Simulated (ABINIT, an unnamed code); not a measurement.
## Iridium: vibrational entropy S against temperature, fitted and tested on a withheld row

The database entry behind the starting cell differs from later determinations by our own check (0.1 to 0.3 % short, probably kX units), so it need not match the best structure at ambient conditions.

System: Iridium, 1 Ir in the cell, space group Fm-3m. Cell as run: a = 2.735, b = 2.735, c = 2.735 Å, angles 60.0, 60.0, 60.0°, 1 atoms.

Method: DFT PBE, scalar-relativistic, plane waves, PseudoDojo norm-conserving pseudopotentials (ABINIT 10.8.3). Settings shared by all rows: cutoff 30 Ha, 12×12×12 k-mesh, nonlocal form Legendre, Gaussian occupations, smearing width 0.01 Ha, 6×6×6 q-mesh, DOS mesh 20×20×20. The electron-phonon coupling of Iridium (Fm-3m) is weak, λ = 0.41 with ω_log = 209 K, which gives an estimated Tc of 0.45 K at μ* = 0.13; the meshes were not tested. The base run prints -0.87 GPa, mostly the error of a finite basis; the relaxation, with a smoothed and higher cutoff, had brought the cell to rest. λ is 0.41 by tetrahedra on the dense mesh and 0.41 by the unnamed code's sums without a broadening; neither is converged in the meshes. These are harmonic frequencies at zero temperature: anharmonic shifts and linewidths and thermal expansion are left out. Spin-orbit coupling is left out, which can matter for the heavy elements here. The cutoff lies under the value recommended for these files.

Harmonic thermodynamic functions per atom, summed over the density of states scaled to three modes an atom; melting is ignored.

Results; the value marked ? is withheld:

```
temperature (K)  vibrational entropy S (J/mol-atom/K)
              0                                  0.00
             50                                  2.57
            100                                 11.35
            200                                 25.61
            300                                 35.10
            400                                 42.06
            500                                     ?
            600                                 52.01
            700                                 55.82
            800                                 59.13
            900                                 62.05
           1000                                 64.67
```

Q: Choose a law, fit it, and give the withheld vibrational entropy S (temperature = 500 K).

**Law.** At high temperature the harmonic entropy is S = 3R [ln(T/θ₀) + 1] + b/T², with kθ₀ the geometric mean of ħω, so S − 3R ln T is a straight line in 1/T² (3R = 24.943 J/(mol K), T in K). Only rows from 300 K up are used. In symbols, S − 3R ln T = c0 + c1 (10⁴/T²), with vibrational entropy S in J/mol-atom/K.

**Fit.** Least squares on 7 rows: the means are 0.0371096 for 10⁴/T² and -107.509 for S − 3R ln T; the sums about the means are Sxx = 0.00829651 and Sxy = 0.0380607. So c1 = Sxy/Sxx = 4.5876 and c0 = -107.509 − c1 × 0.0371096 = -107.679.

```
temperature (K)    10⁴/T²  S − 3R ln T  computed     fit  computed − fit
            300   0.11111    -107.1717     35.10  35.102          -0.002
            400    0.0625    -107.3875     42.06  42.055           0.005
            600  0.027778    -107.5512     52.01  52.010           0.000
            700  0.020408    -107.5862     55.82  55.821          -0.001
            800  0.015625    -107.6069     59.13  59.130           0.000
            900  0.012346    -107.6249     62.05  62.052          -0.002
           1000      0.01    -107.6329     64.67  64.670           0.000
```

The intercept is 3R (1 − ln θ₀), so θ₀ = exp(1 − c0/3R) = 204 K, or 142 cm⁻¹.

**Prediction.** At temperature = 500 K, 10⁴/T² = 0.04, the fit gives S − 3R ln T = -107.4955, so the law predicts 47.518 J/mol-atom/K. The computed value is 47.52 J/mol-atom/K, within one unit of its last digit of the prediction. The row lies between fitted rows, so this is an interpolation.

Measured cost of this study's runs, whether or not they are used above (ABINIT, PBE, Ir, 1 atom, k-mesh 12×12×12, cutoff 30 Ha), on shared hosts:

| run | q-mesh | hardware | wall time |
| --- | --- | --- | --- |
| single point | – | 16 MPI ranks of Arm Neoverse V1 | 4.7 s |
| phonons by linear response | 6×6×6 | 16 MPI ranks of Arm Neoverse V1 | 33 min |
| phonon density of states | 6×6×6 | 1 thread of Arm Neoverse V1 | 0.71 s |

Each time is that of one step. Some steps read the files of earlier runs, which need not all be listed here.

[Host names and launcher messages were left out of these logs when they were recorded.]

[Logs are printed without paths, hosts, clocks, repeated set-up lines and the standing remarks that a program may print on its own settings, such as how far it seeks lower states.]

[Hosts, paths, dates, database ids (printed as entryN), source tags and the programs' standing remarks are cut or masked in the printed files.]
